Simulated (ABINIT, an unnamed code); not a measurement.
# LuAs (Fm-3m): phonons by linear response, part 2 of 4

How does LuAs (Fm-3m) vibrate, and is this structure a minimum?

ABINIT 10.8.3; DFT PBE, scalar-relativistic, plane waves, PseudoDojo norm-conserving pseudopotentials.

So far. Step 3 (Relaxing the cell and atoms): The volume changes by +1.0 % in this run and stands +1.0 % from the first cell. Step 4 (Ground state): The cell stands at -0.49 GPa: the relaxation ran with a smoothed and higher cutoff, and the difference is a stress of the finite basis. The relaxed cell has a = 5.695 Å (conventional setting).

## (5) Zone-centre response

At q = 0 one unit cell holds all displacements. The response is solved for single atoms along the cell's directions, and symmetry skips those that follow from others. The crystal is treated as a metal, which screens a static field, so no field response is asked.

The input, dfpt_gamma.abi:

```

# common to the responses
getwfk_filepath "gso_WFK"
kptopt 2
nqpt 1
qpt 0.0 0.0 0.0
asr 0
chneut 0

# displacements
rfphon 1
rfatpol 1 2
rfdir 1 1 1
tolvrs 1.0d-10
prtwf 0
prtpot 1

# basis, mesh and filling
ecut 46.0
ngkpt 8 8 8
nshiftk 1
shiftk 0.0 0.0 0.0
istwfk *1
occopt 7
tsmear 0.01
nband 29
nstep 100
diemac 1000000.0
prtebands 0
prtgsr 0

# cell and atoms
acell 3*1.0 Angstrom
rprim 
    0.0 2.847577753 2.847577753
    2.847577753 0.0 2.847577753
    2.847577753 2.847577753 0.0
ntypat 2
znucl 71 33
natom 2
typat 1 2
xred 
    0.5 0.5 0.5
    0.0 0.0 0.0
pp_dirpath "./pseudo"
pseudos "Lu.upf, As.upf"
```

Launch:

```
> OMP_NUM_THREADS=1 mpirun -n 16 abinit dfpt_gamma.abi > dfpt_gamma.log
```

Numbers of over 12 decimals in the logs are rounded to 6 here.

dfpt_gamma.abo, the main output file:

```text
[banners, grids, parts of the stress and lines that vanish by symmetry left out]
- input  file    -> dfpt_gamma.abi
- output file    -> dfpt_gamma.abo
- root for input  files -> dfpt_gammai
- root for output files -> dfpt_gammao

 Symmetries : space group Fm -3 m (#225); Bravais cF (face-center cubic)
================================================================================
 Values of the parameters that define the memory need of the present run (RF).
     intxc =       0      iscf =       7    lmnmax =       8     lnmax =       8
     mgfft =      48  mpssoang =       4    mqgrid =    3001     natom =       2
  nloc_mem =       1    nspden =       1   nspinor =       1    nsppol =       1
      nsym =      48    n1xccc =    2501    ntypat =       2    occopt =       7
   xclevel =       2
-    mband =          29        mffmem =           1         mkmem =          17
-   mkqmem =          17        mk1mem =          17           mpw =        4662
      nfft =      110592          nkpt =         260
- my_mband =          29
================================================================================
================================================================================

--------------------------------------------------------------------------------
------------- Echo of variables that govern the present computation ------------
--------------------------------------------------------------------------------
-
- outvars: echo of selected default values
-   iomode0 =  0 , fftalg0 =312 , wfoptalg0 =  0
-
- outvars: echo of global parameters not present in the input file
-  max_nthreads =    1
-
 -outvars: echo values of preprocessed input variables
 [... echo left out ...]
================================================================================

 chkinp: Checking input parameters for consistency.

[...]
== DATASET  1 ==================================================================
-   mpi_nproc: 16, omp_nthreads: 1 (-1 if OMP is not activated)

--- !DatasetInfo
iteration_state: {dtset: 1, }
dimensions: {natom: 2, nkpt: 260, mband: 29, nsppol: 1, nspinor: 1, nspden: 1, mpw: 4662, }
cutoff_energies: {ecut:  46.0, pawecutdg:  -1.0, }
electrons: {nelect:   4.00000000E+01, charge:   0.00000000E+00, occopt:   7.00000000E+00, tsmear:   1.00000000E-02, }
meta: {optdriver: 1, rfphon: 1, }
...

 mkfilename: getwfk from: gso_WFK

 Real(R)+Recip(G) space primitive vectors, cartesian coordinates (Bohr,Bohr^-1):
 R(1)=  0.0000000  5.3811421  5.3811421  G(1)= -0.0929171  0.0929171  0.0929171
 R(2)=  5.3811421  0.0000000  5.3811421  G(2)=  0.0929171 -0.0929171  0.0929171
 R(3)=  5.3811421  5.3811421  0.0000000  G(3)=  0.0929171  0.0929171 -0.0929171
 Unit cell volume ucvol=  3.1164013E+02 bohr^3
 Angles (23,13,12)=  6.00000000E+01  6.00000000E+01  6.00000000E+01 degrees
 setup1 : take into account q-point for computing boxcut.

 getcut: wavevector=  0.0000  0.0000  0.0000  ngfft=  48  48  48
         ecut(hartree)=     46.000   => boxcut(ratio)=   2.06589

--- Pseudopotential description ------------------------------------------------
- pspini: atom type   1  psp file is ./pseudo/Lu.upf

- pspini: atom type   2  psp file is ./pseudo/As.upf

   2.73009263E+03                                ecore*ucvol(ha*bohr**3)
--------------------------------------------------------------------------------

 ==>  initialize data related to q vector <==

 The list of irreducible perturbations for this q vector is:
    1)    idir= 1    ipert=   1
    2)    idir= 1    ipert=   2

[...]
The perturbation idir=   2  ipert=   1 is
 symmetric of a previously calculated perturbation.
 So, its SCF calculation is not needed.

 The perturbation idir=   3  ipert=   1 is
 symmetric of a previously calculated perturbation.
 So, its SCF calculation is not needed.

 The perturbation idir=   2  ipert=   2 is
 symmetric of a previously calculated perturbation.
 So, its SCF calculation is not needed.

 The perturbation idir=   3  ipert=   2 is
 symmetric of a previously calculated perturbation.
 So, its SCF calculation is not needed.

--------------------------------------------------------------------------------
 Perturbation wavevector (in red.coord.)   0.000000  0.000000  0.000000
 Perturbation : displacement of atom   1   along direction   1
 Found     4 symmetries that leave the perturbation invariant.

[...]
dfpt_looppert : total number of electrons, from k and k+q
  fully or partially occupied states are    4.000000E+01 and    4.000000E+01.
 Initialisation of the first-order wave-functions :
  ireadwf=   0

--- !BeginCycle
iteration_state: {dtset: 1, }
solver: {iscf: 7, nstep: 100, nline: 4, wfoptalg: 0, }
tolerances: {tolvrs: 1.00E-10, }
...

     iter   2DEtotal(Ha)        deltaE(Ha) residm    vres2
-ETOT  1   151.16218617840     -9.470E+04 1.743E+02 4.562E+04
 ETOT  2   198.97653625874      4.781E+01 5.197E+00 4.291E+05
 ETOT  3   15.527466179157     -1.834E+02 1.336E-01 2.582E+04
 ETOT  4   3.769590     -1.176E+01 5.366E-02 1.296E+03
 ETOT  5   3.140318     -6.293E-01 2.597E-03 1.867E+01
[...]
At SCF step   14       vres2   =  3.37E-11 < tolvrs=  1.00E-10 =>converged.
[...]
Mean square residual over all n,k,spin=   18.911E-13; max=  29.655E-10

 Thirteen components of 2nd-order total energy (hartree) are
 1,2,3: 0th-order hamiltonian combined with 1st-order wavefunctions
     kin0=   1.44599356E+05 eigvalue=  -1.08897924E+03  local=  -6.97871050E+04
 4,5,6: 1st-order hamiltonian combined with 1st and 0th-order wfs
 loc psp =  -2.40326031E+04  Hartree=   8.88123217E+03     xc=  -1.52223810E+03
 note that "loc psp" includes a xc core correction that could be resolved
 7,8,9: eventually, occupation + non-local contributions
    edocc=   4.59166843E+02     enl0=   1.33073239E+04   enl1=  -1.65664911E+05
 1-9 gives the relaxation energy (to be shifted if some occ is /=2.0)
   erelax=  -9.48487570E+04
 10,11,12 Non-relaxation  contributions : frozen-wavefunctions and Ewald
 fr.local=   1.18698305E+04 fr.nonlo=   8.28335292E+04  Ewald=   2.91907611E+02
 13,14 Frozen wf xc core corrections (1) and (2)
 frxc 1  =  -9.59702159E+02  frxc 2 =   8.16323221E+02
 Resulting in :
 2DEtotal=    0.3131425970E+01 Ha. Also 2DEtotal=    0.852104415797E+02 eV
    (2DErelax=   -9.4848756994E+04 Ha. 2DEnonrelax=    9.4851888420E+04 Ha)
    (  non-var. 2DEtotal :    3.1314154274E+00 Ha)

[...]
Perturbation wavevector (in red.coord.)   0.000000  0.000000  0.000000
 Perturbation : displacement of atom   2   along direction   1
 Found     4 symmetries that leave the perturbation invariant.

--------------------------------------------------------------------------------

--------------------------------------------------------------------------------

 dfpt_looppert : total number of electrons, from k and k+q
  fully or partially occupied states are    4.000000E+01 and    4.000000E+01.
 Initialisation of the first-order wave-functions :
  ireadwf=   0

--- !BeginCycle
iteration_state: {dtset: 1, }
solver: {iscf: 7, nstep: 100, nline: 4, wfoptalg: 0, }
tolerances: {tolvrs: 1.00E-10, }
...

     iter   2DEtotal(Ha)        deltaE(Ha) residm    vres2
-ETOT  1   14.163399704787     -5.663E+04 4.263E+01 3.166E+03
[...]
ETOT 12   3.128524     -3.056E-10 1.107E-08 2.803E-10
 ETOT 13   3.128524      0.000E+00 6.167E-09 4.625E-12

 At SCF step   13       vres2   =  4.62E-12 < tolvrs=  1.00E-10 =>converged.
[...]
Mean square residual over all n,k,spin=   36.510E-13; max=  61.672E-10

 Thirteen components of 2nd-order total energy (hartree) are
 1,2,3: 0th-order hamiltonian combined with 1st-order wavefunctions
     kin0=   5.80751848E+04 eigvalue=   5.53506062E+03  local=  -1.87335727E+04
 4,5,6: 1st-order hamiltonian combined with 1st and 0th-order wfs
 loc psp =  -9.16203336E+03  Hartree=   3.67514077E+03     xc=  -8.54542005E+02
 note that "loc psp" includes a xc core correction that could be resolved
 7,8,9: eventually, occupation + non-local contributions
    edocc=   3.35533670E+01     enl0=   8.90917669E+03   enl1=  -1.04117970E+05
 1-9 gives the relaxation energy (to be shifted if some occ is /=2.0)
   erelax=  -5.66400015E+04
 10,11,12 Non-relaxation  contributions : frozen-wavefunctions and Ewald
 fr.local=   4.26016556E+03 fr.nonlo=   5.20619981E+04  Ewald=   2.91907611E+02
 13,14 Frozen wf xc core corrections (1) and (2)
 frxc 1  =  -9.92910292E+02  frxc 2 =   1.02196905E+03
 Resulting in :
 2DEtotal=    0.3128524210E+01 Ha. Also 2DEtotal=    0.851314806621E+02 eV
    (2DErelax=   -5.6640001479E+04 Ha. 2DEnonrelax=    5.6643130004E+04 Ha)
    (  non-var. 2DEtotal :    3.1285239553E+00 Ha)

[...]
---- first-order wavefunction calculations are completed ----

 ==> Compute Derivative Database <==

 [... matrices left out ...]
  Phonon wavevector (reduced coordinates) :  0.00000  0.00000  0.00000
 Phonon energies in Hartree :
   1.565762E-05  1.565762E-05  1.565762E-05  7.515499E-04  7.515499E-04
   7.515499E-04
 Phonon frequencies in cm-1    :
-  3.436450E+00  3.436450E+00  3.436451E+00  1.649461E+02  1.649461E+02
-  1.649461E+02

== END DATASET(S) ==============================================================
================================================================================

 -outvars: echo values of variables after computation
            acell      1.8897261259E+00  1.8897261259E+00  1.8897261259E+00 Bohr
           etotal      3.1285242101E+00
            fcart      0.0000000000E+00  0.0000000000E+00  0.0000000000E+00
           strten      0.0000000000E+00  0.0000000000E+00  0.0000000000E+00
================================================================================
```

Read from the output:

* largest acoustic frequency at the zone centre before the sum rule: 3.44 cm⁻¹
* highest optical zone-centre mode (no LO-TO term): 164.9 cm⁻¹
* lowest optical zone-centre mode: 164.9 cm⁻¹

The acoustic modes at Γ come out as far as 3.4 cm⁻¹ from zero, where they should vanish, a small numerical error.

## (6) Phonons on a q mesh

Linear response treats each wavevector of the 2×2×2 mesh in the unit cell; the first-order potentials are kept for the electron-phonon matrix elements.

The input, dfpt_q.abi:

```
ndtset 2

# wavevectors
qpt1 0.5 0.0 0.0
qpt2 0.5 0.5 0.0

# displacements
getwfk_filepath "gso_WFK"
getwfq_filepath "gso_WFK"
kptopt 3
nqpt 1
rfphon 1
rfatpol 1 2
rfdir 1 1 1
tolvrs 1.0d-10
prtwf 0
prtpot 1

# basis, mesh and filling
ecut 46.0
ngkpt 8 8 8
nshiftk 1
shiftk 0.0 0.0 0.0
istwfk *1
occopt 7
tsmear 0.01
nband 29
nstep 100
diemac 1000000.0
prtebands 0
prtgsr 0

# cell and atoms
acell 3*1.0 Angstrom
rprim 
    0.0 2.847577753 2.847577753
    2.847577753 0.0 2.847577753
    2.847577753 2.847577753 0.0
ntypat 2
znucl 71 33
natom 2
typat 1 2
xred 
    0.5 0.5 0.5
    0.0 0.0 0.0
pp_dirpath "./pseudo"
pseudos "Lu.upf, As.upf"
```

Launch:

```
> OMP_NUM_THREADS=1 mpirun -n 16 abinit dfpt_q.abi > dfpt_q.log
```

dfpt_q.abo, the main output file:

```text
[banners, grids, parts of the stress and lines that vanish by symmetry left out]
- input  file    -> dfpt_q.abi
- output file    -> dfpt_q.abo
- root for input  files -> dfpt_qi
[...]
DATASET    1 : space group Fm -3 m (#225); Bravais cF (face-center cubic)
[...]
nfft =      110592          nkpt =         512
[...]
DATASET    2 : space group Fm -3 m (#225); Bravais cF (face-center cubic)
[...]
nfft =      110592          nkpt =         512
[...]
== DATASET  1 ==================================================================
[...]
cutoff_energies: {ecut:  46.0, pawecutdg:  -1.0, }
[...]
Perturbation : displacement of atom   1   along direction   1
[...]
-ETOT  1   155.12027474504     -9.560E+04 1.731E+02 5.667E+04
 ETOT  2   222.23129991554      6.711E+01 5.146E+00 8.145E+05
 ETOT  3   21.078505328955     -2.012E+02 1.060E-01 4.532E+04
 ETOT  4   7.512484     -1.357E+01 4.641E-02 2.882E+03
 ETOT  5   6.482982     -1.030E+00 1.816E-03 2.427E+02
[...]
At SCF step   17       vres2   =  6.32E-11 < tolvrs=  1.00E-10 =>converged.
[...]
Perturbation : displacement of atom   1   along direction   2
[...]
-ETOT  1   149.69838520969     -9.477E+04 1.738E+02 4.765E+04
[...]
At SCF step   16       vres2   =  9.27E-11 < tolvrs=  1.00E-10 =>converged.
[...]
Perturbation : displacement of atom   2   along direction   1
[...]
-ETOT  1   22.100611137592     -5.695E+04 4.301E+01 1.168E+05
[...]
At SCF step   14       vres2   =  1.41E-11 < tolvrs=  1.00E-10 =>converged.
[...]
Perturbation : displacement of atom   2   along direction   2
[...]
-ETOT  1   15.274178416753     -5.665E+04 4.276E+01 3.589E+03
[...]
At SCF step   13       vres2   =  8.64E-11 < tolvrs=  1.00E-10 =>converged.
[...]
Phonon wavevector (reduced coordinates) :  0.50000  0.00000  0.00000
 Phonon energies in Hartree :
[...]
Phonon frequencies in cm-1    :
-  9.024446E+01  9.024446E+01  1.444085E+02  1.607769E+02  1.607769E+02
-  1.943684E+02
[...]
== DATASET  2 ==================================================================
[...]
cutoff_energies: {ecut:  46.0, pawecutdg:  -1.0, }
[...]
Perturbation : displacement of atom   1   along direction   1
[...]
-ETOT  1   157.00897531469     -9.531E+04 1.714E+02 1.101E+05
[...]
At SCF step   16       vres2   =  8.35E-11 < tolvrs=  1.00E-10 =>converged.
[...]
Perturbation : displacement of atom   2   along direction   1
[...]
-ETOT  1   17.056848666116     -5.685E+04 4.303E+01 2.750E+04
[...]
ETOT 14   4.503325      2.183E-11 6.084E-09 1.254E-10
 ETOT 15   4.503325      1.601E-10 8.829E-10 1.483E-11
 At SCF step   15       vres2   =  1.48E-11 < tolvrs=  1.00E-10 =>converged.
[...]
Phonon wavevector (reduced coordinates) :  0.50000  0.50000  0.00000
 Phonon energies in Hartree :
[...]
Phonon frequencies in cm-1    :
-  6.994565E+01  6.994565E+01  8.547886E+01  1.660989E+02  1.660989E+02
-  1.891123E+02
[...]
strten1     0.0000000000E+00  0.0000000000E+00  0.0000000000E+00
           strten2     0.0000000000E+00  0.0000000000E+00  0.0000000000E+00
================================================================================
```

Numbers from this step:

| Quantity | Value |
| --- | --- |
| lowest mode on the q mesh (acoustic ones at the zone centre apart) | 69.95 cm⁻¹ |

Frequencies (cm⁻¹) before the sum rule at the irreducible wavevectors but Γ, which is solved apart; negative means imaginary. Frequencies by wavevector:

```
q (fractions)  star  mode 1  mode 2  mode 3  mode 4  mode 5  mode 6
      0.5 0 0     4   90.24   90.24   144.4   160.8   160.8   194.4
    0.5 0.5 0     3   69.95   69.95   85.48   166.1   166.1   189.1
```

[end of part 2 of 4]

[Host names and launcher messages were left out of these logs when they were recorded.]

[Logs are printed without paths, hosts, clocks, repeated set-up lines and the standing remarks that a program may print on its own settings, such as how far it seeks lower states.]

[Hosts, paths, dates, database ids (printed as entryN), source tags and the programs' standing remarks are cut or masked in the printed files.]
